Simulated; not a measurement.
# Te_O in RbIO3 (R3m), charge 0, part 2 of 2

How does the lattice of RbIO3 (R3m) respond to Te_O at charge 0, and which states lie at the filling edge? The model is a cell of 60 host atoms with 1 O taken out and 1 Te put in.

Plane-wave PAW DFT, PBEsol and r2SCAN; relaxation and single points of a defect supercell.

So far: Starting point; Relaxing the atoms, PBEsol.

## Step 3: Single point on the relaxed structure

Level of this step: plane-wave PAW DFT, PBEsol; single point of a neutral defect supercell on the structure relaxed with PBEsol.

The relaxed structure is kept and the sampling changed to a 2×2×2 shifted mesh. This run also reports how far each state near the gap is spread.

The sampling is now a 2×2×2 shifted mesh.

q0.point/input.yaml

```yaml
crystal:
  checkpoint: "../q0.relax.run"
  host: checkpoint
basis:
  ecutwfc: 420
  xc_grid: 2
hamiltonian:
  xc: pbesol
kpoints:
  mp_grid: { grid: [2, 2, 2], shift: [0.5, 0.5, 0.5] }
scf:
  occupations: { method: fermi_dirac, width: 0.01 }
  max_iter: 80
output:
  forces: true
  eigenvalues: true
  charged_corrections:
    epsilon: [4.11, 4.11, 3.51]
    static_epsilon: [9.15, 9.15, 7.48]
    defect_position: [0.51961, 0.371922, 0.666352]
  eigenstates: { localisation: true }
  populations: true
  band_densities: [{ bands: [v1, v1] }, { bands: [c1, c1] }]
  write_density: true
  write_potential: true
  volumetric_format: npy
  elf: true
checkpoint:
  read: "../q0.relax.run"
  write: "../q0.point.run"
  compress: false
  write_wavefunctions: false
  write_every: 100000
```

Command:

```bash
$ dft run input.yaml --threads 4 --pin off --max-ram 7536MiB --backend cpu --events-out ev --progress --plain --runs-dir out
```

Numbers of over 12 decimals in the logs are rounded to 6 here.

What it wrote:

```text
[...]
crystal.checkpoint: the structure is that of <dir>, a `relax` run, at its step 15: its result, under pbesol at a charge of 0 e; 60 atoms read, 0 with a starting moment; crystal.structure_sha256 for this input is
[...]
Crystal: 60 atoms, lattice volume = 1080.247 Å³
Basis set: ecut = 420 eV, 21113 PW (Γ), exchange–correlation on 144×144×180 points (8 copies of the dense FFT grid, shifted against one another)
Bands: 329, of which v1, the nominal top of the filled ones, is band 269 counted from 1 (268 counted from 0)
Symmetry: 1 space group operations
[...]
k-points: 4 of 8 (time reversal used)
[...]
Stability of the state it starts from, as read at its close in the unpolarized treatment: not read negative (Ritz values of 1 − χ₀K, real part plus size of imaginary part, from 1.0 to 1.2, by its mixing steps under no symmetry)
[...]
iter 1 solved again at ethr=1.43e-6 eV; its pass at ethr=3.10e-3 eV (dr2=7.68e-3 eV) is discarded
[...]
SCF iter   7: F=-154288.814795 eV  HF=-154288.814795 eV  |F-HF|=2.49e-8  |Δ(HF+E_count)|=   7.25e-8  Δρ=2.77e-6  dr2=8.51e-8  ethr=1.86e-11  ⟨swp⟩=16.8  Hψ=11174  notcnv=0
SCF 1 converged in 7 iterations: F = -154288.814795 eV  dr2 = 8.51e-8
[...]
SCF converged after 7 iterations
Free energy (F): -154288.814795 eV
[...]
Internal energy: -154288.814795 eV  (E = F + TS)
E sigma→0 (E₀):  -154288.814795 eV
Fermi energy:    7.551033 eV
[...]
--- Forces (eV/Å), atoms counted from 1 ---
  atom   1  Rb    -0.00290524    -0.00383956     0.00186528
  atom   2  Rb     0.00247204     0.00604356    -0.00271397
  [... 2 atoms left out ...]
  atom   5  Rb     0.00278037    -0.00270731    -0.00177443
  [... 26 atoms left out ...]
  atom  32  Rb    -0.00068654    -0.00207237     0.00275617
  [... 1 atom left out ...]
  atom  34  Rb     0.00111683    -0.00189377    -0.00336021
  [... 5 atoms left out ...]
  atom  40  I      0.02571132     0.07755920    -0.01767887
  atom  41  I      0.00807160     0.12153490    -0.07289287
  [... 2 atoms left out ...]
  atom  44  O     -0.00111052    -0.00470882     0.02237489
  [... 2 atoms left out ...]
  atom  47  O     -0.00442192    -0.00865964     0.01517315
  [... 5 atoms left out ...]
  atom  53  O      0.02858145    -0.08677586     0.05804663
  atom  54  O     -0.00386136    -0.09813740     0.01479252
  [... 4 atoms left out ...]
  atom  59  Te    -0.01827637    -0.02716758     0.00474897
  [... 1 atom left out ...]
  max |Σ_I F_I| component: 2.54e-4 eV/Å
--- Band table (eV) ---
[...]
[... further k-points left out ...]
--- Löwdin populations: 60 sites ---
  site symbol       q [e]
     0     Rb      8.2249
     1     Rb      8.2296
  [... 2 atoms left out ...]
     4     Rb      8.2465
  [... 26 atoms left out ...]
    31     Rb      8.2420
  [... 1 atom left out ...]
    33     Rb      8.2439
  [... 5 atoms left out ...]
    39      I     14.6788
    40      I     15.0367
  [... 2 atoms left out ...]
    43      O      6.8964
  [... 2 atoms left out ...]
    46      O      6.8982
  [... 5 atoms left out ...]
    52      O      6.8883
    53      O      6.8961
  [... 4 atoms left out ...]
    58     Te     16.4106
  [... 1 atom left out ...]
  spilling = 0.009561 (of n_electrons = 538.000000)
--- Band densities, each state counted as filled ---
  window                                       electrons  max residual (eV)  cut levels
  bands: [v1, v1]                               2.000000             3.5e-9           0
  bands: [c1, c1]                               2.000000             9.1e-5           0
```

The job ended after 47 s (4 threads of Intel Xeon 6975P-C (Granite Rapids), shared host; peak memory 5.9 GiB).

Under PBEsol at a 2×2×2 shifted mesh the largest force component on this structure is 0.13 eV/Å, so it isn't at rest in these settings.

From eigenstates.tsv, first k-point; energies on the run's zero. The participation number counts the atoms that a state is spread over, of 60; bands count from 0.

| spin | band | energy (eV) | occupation | participation | largest share on | share |
| --- | --- | --- | --- | --- | --- | --- |
| both | 263 | 5.428 | 2.00 | 36.6 | O47 | 0.05 |
| both | 264 | 5.497 | 2.00 | 39.8 | O30 | 0.06 |
| both | 265 | 5.676 | 2.00 | 40.0 | O60 | 0.04 |
| both | 266 | 6.097 | 2.00 | 12.3 | Te59 | 0.15 |
| both | 267 | 6.452 | 2.00 | 2.5 | Te59 | 0.62 |
| both | 268 | 6.527 | 2.00 | 2.4 | Te59 | 0.63 |
| both | 269 | 8.661 | 0.00 | 23.5 | I40 | 0.10 |
| both | 270 | 8.977 | 0.00 | 25.8 | I41 | 0.12 |
| both | 271 | 9.065 | 0.00 | 34.7 | I11 | 0.06 |
| both | 272 | 9.217 | 0.00 | 29.7 | I8 | 0.07 |
| both | 273 | 9.629 | 0.00 | 32.4 | I41 | 0.08 |

Under PBEsol at the first k-point of a 2×2×2 shifted mesh, the highest filled state is spread over 2 of 60 atoms, and the lowest empty one, 2.13 eV above it, is spread over 23 of 60 atoms.

Valence electrons by atom (Löwdin), nearest atoms first, with the excess over far atoms of the same element, which can also hold differences between inequivalent host sites (the log counts sites from 0):

| atom | distance from the centre (Å) | electrons | excess |
| --- | --- | --- | --- |
| Te59 | 0.31 | 16.411 | - |
| I41 | 2.31 | 15.037 | 0.408 |
| I40 | 3.16 | 14.679 | 0.050 |
| O44 | 3.18 | 6.896 | -0.011 |
| O53 | 3.19 | 6.888 | -0.019 |
| O54 | 3.30 | 6.896 | -0.011 |
| O47 | 3.38 | 6.898 | -0.009 |
| Rb32 | 3.40 | 8.242 | 0.015 |

Smooth density of the highest filled band in the bc plane at fractional x = 0.520, through the centre, with atoms of I and O and Te within 0.45 Å of it.

Values in Å⁻³, 13 rows by 16 columns, each cell a mean:
```
0.00 0.01 0.00 0.00 0.00 0.01 0.07 0.02 0.00 0.00 0.00 0.00 0.00 0.00 0.00 0.00
0.00 0.00 0.00 0.00 0.00 0.02 0.10 0.01 0.00 0.00 0.00 0.00 0.00 0.00 0.00 0.00
0.00 0.00 0.01 0.03 0.05 0.03 0.01 0.00 0.00 0.00 0.00 0.00 0.00 0.00 0.00 0.00
0.05 0.00 0.02 0.08 0.17 0.11 0.03 0.01 0.00 0.00 0.00 0.00 0.00 0.00 0.01 0.03
0.02 0.00 0.01 0.03 0.04 0.05 0.07 0.10 0.03 0.00 0.00 0.00 0.00 0.00 0.00 0.01
0.00 0.00 0.00 0.00 0.01 0.07 0.17 0.15 0.04 0.00 0.03 0.06 0.03 0.00 0.00 0.00
0.01 0.00 0.00 0.00 0.00 0.01 0.02 0.02 0.01 0.00 0.00 0.01 0.01 0.01 0.00 0.00
0.00 0.00 0.00 0.00 0.00 0.03 0.04 0.00 0.00 0.00 0.00 0.00 0.00 0.00 0.00 0.00
0.00 0.00 0.00 0.00 0.00 0.02 0.01 0.00 0.00 0.00 0.01 0.01 0.00 0.00 0.00 0.00
0.00 0.00 0.00 0.00 0.00 0.00 0.00 0.00 0.00 0.00 0.00 0.00 0.00 0.00 0.00 0.00
0.00 0.00 0.00 0.00 0.00 0.01 0.01 0.00 0.00 0.00 0.00 0.00 0.00 0.00 0.00 0.00
0.00 0.00 0.00 0.00 0.00 0.00 0.01 0.00 0.00 0.00 0.00 0.00 0.00 0.00 0.00 0.00
0.00 0.00 0.00 0.00 0.00 0.00 0.00 0.00 0.00 0.00 0.00 0.00 0.00 0.00 0.00 0.00
```
Columns run along b (10.1 Å), rows up along c (12.6 Å). Atoms in or near the plane, at fractional coordinates: I at (0.18, 0.08), I at (0.50, 0.25), I at (0.83, 0.42), O at (0.03, 0.21), O at (0.36, 0.39), O at (0.74, 0.07), O at (0.06, 0.98), O at (0.38, 0.16), O at (0.68, 0.35), I at (0.14, 0.57), I at (0.53, 0.77), I at (0.85, 0.93), O at (0.99, 0.70), O at (0.40, 0.91) and more.

Smooth density of the lowest empty band in the bc plane at fractional x = 0.520, through the centre, with atoms of I and O and Te within 0.45 Å of it.

Ten steps, logarithmic in the rise over the least value, from '_' (0.00 Å⁻³) to '@' (0.16 Å⁻³), each cell a mean:
```
--==**==..::====----::--::..____________::--::--======::
::..::::____::::----++****::________....::====--====++==
::..________....::--++####--::--::..--==----====----====
::....______..........::::::++****==::**##==::====----::
....______....::::::..--++==++**##**==::==--__..::::::..
::..________::--====----****++++++**++--..______......::
**==__..::::..::==++++====**##**======--::______..--====
**++..--==++==------==++==--++**++==--::....____..--++**
::....==********====--==++--::--==--::......______..::::
::==----++********==::::----..__....::::::::..__________
..==++------========::........______--++++++..__________
****==******==::::::....______________::--::__..::::..::
##@@##--++**++--::..____________________::::::--======++
**++++::::------::..::..______________..--------====++++
--::..____......::==++==..__....::--====--::----::----==
....____________..--==--..::------==++####::--++====--::
..____________________..::--====----::--==::..--====--::
......________________::::----::--::....______..::::::::
==++==..____..__..........::--::::::....__________....::
--++==..::--::::::--==++::::======--::....____________..
__......--====--::::--++--..::----::::..::::..__________
__..::------------..__....____......::::==++--__________
....::::----::----::..______________..==**++--__________
--====::--======--::....______________..::::..::----::..
```
Columns run along b (10.1 Å), rows up along c (12.6 Å). Atoms in or near the plane, at fractional coordinates: I at (0.18, 0.08), I at (0.50, 0.25), I at (0.83, 0.42), O at (0.03, 0.21), O at (0.36, 0.39), O at (0.74, 0.07), O at (0.06, 0.98), O at (0.38, 0.16), O at (0.68, 0.35), I at (0.14, 0.57), I at (0.53, 0.77), I at (0.85, 0.93), O at (0.99, 0.70), O at (0.40, 0.91) and more.

ELF in the bc plane at fractional x = 0.520, through the centre, with atoms of I and O and Te within 0.45 Å of it. It is the smooth field of the valence electrons, not physical close to the nuclei.

Ten even steps from '_' (0.01) to '@' (0.83), each cell a mean:
```
@@##**%%##----::::++%%@@%%==..____::::::--======++**--==
==%%@@@@%%--__..++@@%%##@@%%--__::##%%##**++----==**##--
..::++**==..____==%%@@**##%%==..::%%@@######++====##%%##
::________________::++####**++==--==%%####%%**==**%%%%**
..________..--==::..::==++==--++**====##@@@@**::::::::..
##==..__..**@@@@##**++****++----**%%++::--==::__..==**##
@@@@++....**%%##**====++####****##%%%%--________==%%@@%%
**%%**::..--##**--____--++********++--..________--%%@@##
####++==++====++--____..==++==::....==++**==..____--**%%
==++====**##**====++==++##%%++....**@@@@@@@@##::______::
==++==----##%%++--==**%%@@@@++....**@@%%++%%@@==____::==
%%##**++**##%%++..__..--====::____::**%%%%%%##==..::##@@
****%%**==++==::--====::____________..--==++==++++--**@@
%%@@@@%%--....==%%@@@@@@**..__..==****++====::--****--**
==##%%**::__..**@@%%++%%%%--__..##@@@@%%##++==--++%%**::
____....______--##@@%%%%##==--..==@@##++%%##++**%%%%**::
----..__________..--++++++==****--==%%@@@@%%==--==--::::
@@@@%%==..____..::::--====::==**##==::++##**--____..==%%
##**@@%%--____==%%@@%%**++----**%%##::____________--%%@@
@@##%%##==::..--%%@@**####++++##%%++........______..**@@
++****++++****--==%%%%%%@@**------..--**%%##++..____..--
..--====--==####----##@@@@**::____--%%@@%%@@@@**..____..
##**++==----**%%**..__::::::______--%%@@##**@@##::__..++
@@%%####++++####==......____________::++######++--..::%%
```
Columns run along b (10.1 Å), rows up along c (12.6 Å). Atoms in or near the plane, at fractional coordinates: I at (0.18, 0.08), I at (0.50, 0.25), I at (0.83, 0.42), O at (0.03, 0.21), O at (0.36, 0.39), O at (0.74, 0.07), O at (0.06, 0.98), O at (0.38, 0.16), O at (0.68, 0.35), I at (0.14, 0.57), I at (0.53, 0.77), I at (0.85, 0.93), O at (0.99, 0.70), O at (0.40, 0.91) and more.

## Step 4: Levels and charges at this geometry, r2SCAN

r2SCAN on the same structure is run to see how far the result rests on the functional, though not on the errors that semilocal functionals share; the sampling changes too, to one point at (¼, ¼, ¼), so differences hold both changes. This run also reports how far each state near the gap is spread.

The sampling is now one point at (¼, ¼, ¼).

q0.r2scan/input.yaml, as its differences from q0.point/input.yaml of step 3:

```diff
@@ -4,8 +4,8 @@
 basis:
-  ecutwfc: 420
+  ecutwfc: 500
   xc_grid: 2
 hamiltonian:
-  xc: pbesol
+  xc: r2scan
 kpoints:
-  mp_grid: { grid: [2, 2, 2], shift: [0.5, 0.5, 0.5] }
+  mp_grid: { grid: [1, 1, 1], shift: [0.25, 0.25, 0.25] }
 scf:
@@ -26,6 +26,4 @@
   volumetric_format: npy
-  elf: true
 checkpoint:
-  read: "../q0.relax.run"
-  write: "../q0.point.run"
+  write: "../q0.r2scan.run"
   compress: false
```

What it wrote:

```text
[...]
Crystal: 60 atoms, lattice volume = 1080.247 Å³
Basis set: ecut = 500 eV, 27463 PW (Γ), exchange–correlation on 150×150×192 points (8 copies of the dense FFT grid, shifted against one another)
Bands: 329, of which v1, the nominal top of the filled ones, is band 269 counted from 1 (268 counted from 0)
Symmetry: 1 space group operations
[...]
k-points: 1
[...]
SCF iter   1: F=—  HF=-156531.435350 eV  |F-HF|=—  |Δ(HF+E_count)|=         —  Δρ=7.40e-3  dr2=5.73e-1  dr2_τ=2.54e0  ethr=1.77e-3  ⟨swp⟩=7.0  Hψ=1626  notcnv=0  defer=23
[...]
SCF iter  10: F=-156532.212977 eV  HF=-156532.212977 eV  |F-HF|=2.60e-8  |Δ(HF+E_count)|=   1.71e-8  Δρ=2.34e-6  dr2=5.41e-8  dr2_τ=7.83e-9  ethr=1.86e-11  ⟨swp⟩=23.0  Hψ=3117  notcnv=0
SCF 1 converged in 10 iterations: F = -156532.212977 eV  dr2 = 5.41e-8
[...]
SCF converged after 10 iterations
[...]
[... 4 atoms left out ...]
  atom  59  Te     0.15852430     0.08619109     0.04200751
  [... 1 atom left out ...]
  max |Σ_I F_I| component: 2.18e-3 eV/Å
--- Band table (eV) ---
[...]
--- Löwdin populations: 60 sites ---
  site symbol       q [e]
     0     Rb      8.2091
     1     Rb      8.2137
  [... 2 atoms left out ...]
     4     Rb      8.2311
  [... 26 atoms left out ...]
    31     Rb      8.2265
  [... 1 atom left out ...]
    33     Rb      8.2279
  [... 5 atoms left out ...]
    39      I     14.6048
    40      I     14.9823
  [... 2 atoms left out ...]
    43      O      6.9318
  [... 2 atoms left out ...]
    46      O      6.9348
  [... 5 atoms left out ...]
    52      O      6.9219
    53      O      6.9302
  [... 4 atoms left out ...]
    58     Te     16.4353
  [... 1 atom left out ...]
  spilling = 0.009157 (of n_electrons = 538.000000)
--- Band densities, each state counted as filled ---
  window                                       electrons  max residual (eV)  cut levels
  bands: [v1, v1]                               2.000000             2.0e-9           0
  bands: [c1, c1]                               2.000000             3.7e-4           0
[key lines of the parts left out:]
Free energy (F): -156532.212977 eV
Fermi energy:    7.600644 eV
```

It took 26 s on 4 threads; peak memory 2.9 GiB.

Under r2SCAN at one point at (¼, ¼, ¼) the largest force component on this structure is 0.67 eV/Å, so it isn't at rest in these settings.

Under r2SCAN at one point at (¼, ¼, ¼), the highest filled state is spread over 2 of 60 atoms, and the lowest empty one, 2.46 eV above it, is spread over 20 of 60 atoms.

Smooth density of the highest filled band in the bc plane at fractional x = 0.520, through the centre, with atoms of I and O and Te within 0.45 Å of it.

Values in Å⁻³, 13 rows by 16 columns, each cell a mean:
```
0.00 0.00 0.00 0.00 0.00 0.01 0.06 0.02 0.00 0.00 0.00 0.00 0.00 0.00 0.00 0.00
0.00 0.00 0.00 0.00 0.00 0.01 0.09 0.01 0.00 0.00 0.00 0.00 0.00 0.00 0.00 0.00
0.00 0.00 0.01 0.03 0.05 0.03 0.01 0.00 0.00 0.00 0.00 0.00 0.00 0.00 0.00 0.00
0.04 0.00 0.02 0.08 0.16 0.11 0.03 0.01 0.00 0.00 0.00 0.00 0.00 0.00 0.01 0.02
0.01 0.00 0.01 0.03 0.04 0.05 0.07 0.10 0.03 0.00 0.00 0.00 0.00 0.00 0.00 0.01
0.00 0.00 0.00 0.00 0.01 0.07 0.18 0.15 0.04 0.00 0.02 0.05 0.03 0.00 0.00 0.00
0.00 0.00 0.00 0.00 0.00 0.01 0.02 0.02 0.01 0.00 0.00 0.00 0.01 0.00 0.00 0.00
0.00 0.00 0.00 0.00 0.00 0.02 0.03 0.00 0.00 0.00 0.00 0.00 0.00 0.00 0.00 0.00
0.00 0.00 0.00 0.00 0.00 0.02 0.01 0.00 0.00 0.00 0.01 0.01 0.00 0.00 0.00 0.00
0.00 0.00 0.00 0.00 0.00 0.00 0.00 0.00 0.00 0.00 0.00 0.00 0.00 0.00 0.00 0.00
0.00 0.00 0.00 0.00 0.00 0.01 0.01 0.00 0.00 0.00 0.00 0.00 0.00 0.00 0.00 0.00
0.00 0.00 0.00 0.00 0.00 0.00 0.01 0.00 0.00 0.00 0.00 0.00 0.00 0.00 0.00 0.00
0.00 0.00 0.00 0.00 0.00 0.00 0.00 0.00 0.00 0.00 0.00 0.00 0.00 0.00 0.00 0.00
```
Columns run along b (10.1 Å), rows up along c (12.6 Å). Atoms in or near the plane, at fractional coordinates: I at (0.18, 0.08), I at (0.50, 0.25), I at (0.83, 0.42), O at (0.03, 0.21), O at (0.36, 0.39), O at (0.74, 0.07), O at (0.06, 0.98), O at (0.38, 0.16), O at (0.68, 0.35), I at (0.14, 0.57), I at (0.53, 0.77), I at (0.85, 0.93), O at (0.99, 0.70), O at (0.40, 0.91) and more.

## Step 5: Outcome

```yaml
charge: 0
total_moment: none, the run has no spin polarisation
energy_gained_in_the_first_finished_relaxation_of_this_state_as_set_up: 11.51 eV, from the randomly displaced start
largest_displacement_from_the_ideal_sites_pbesol: 0.72 Å
neighbours_of_te59_pbesol: I 2.61, I 2.89, Rb 3.31, O 3.32, O 3.36, Rb 3.40, O 3.43, Rb 3.45 Å
move_of_te59_off_its_site: 0.31 Å
highest_filled_state_at_the_first_k_point_pbesol_2x2x2_shifted_mesh: spread over 2 of 60 atoms
lowest_empty_state_at_the_first_k_point_pbesol_2x2x2_shifted_mesh: 2.13 eV above it, spread over 23 of 60 atoms
highest_filled_state_at_the_first_k_point_r2scan_one_point_at: spread over 2 of 60 atoms
lowest_empty_state_at_the_first_k_point_r2scan_one_point_at: 2.46 eV above it, spread over 20 of 60 atoms
```

In words: At charge 0 the cell relaxes by 11.51 eV from its start (a figure that depends in part on that start) in its first finished relaxation; after the last one (PBEsol) atoms stand up to 0.72 Å from the ideal sites; at the first k-point (PBEsol, 2×2×2 shifted mesh) the highest filled state is spread over 2 of 60 atoms and the lowest empty one lies 2.13 eV above it. The energy fell by 11.505 eV from the randomly displaced start; against the sites as typed, O52 ends farthest off, by 0.72 Å, once the mean shift is taken out. Under PBEsol at a 2×2×2 shifted mesh the largest force component on this structure is 0.13 eV/Å, so it isn't at rest in these settings. Keep in mind (PBEsol results): PBEsol makes the gap too small and tends to spread out bound carriers; spin–orbit coupling, which can matter with heavy atoms, is left out; force components of up to 0.13 eV/Å remain in a run at the final settings.

[Logs are printed without paths, hosts, clocks, repeated set-up lines and the standing remarks that a program may print on its own settings, such as how far it seeks lower states.]

[Hosts, paths, dates, database ids (printed as entryN), source tags and the programs' standing remarks are cut or masked in the printed files.]

[A defect's name tells the site on which it was built; relaxed atoms can leave that site.]

[For some hosts the program warned that the k-mesh of the response run may be too coarse for force constants and the static dielectric constant; such warnings are not shown here.]
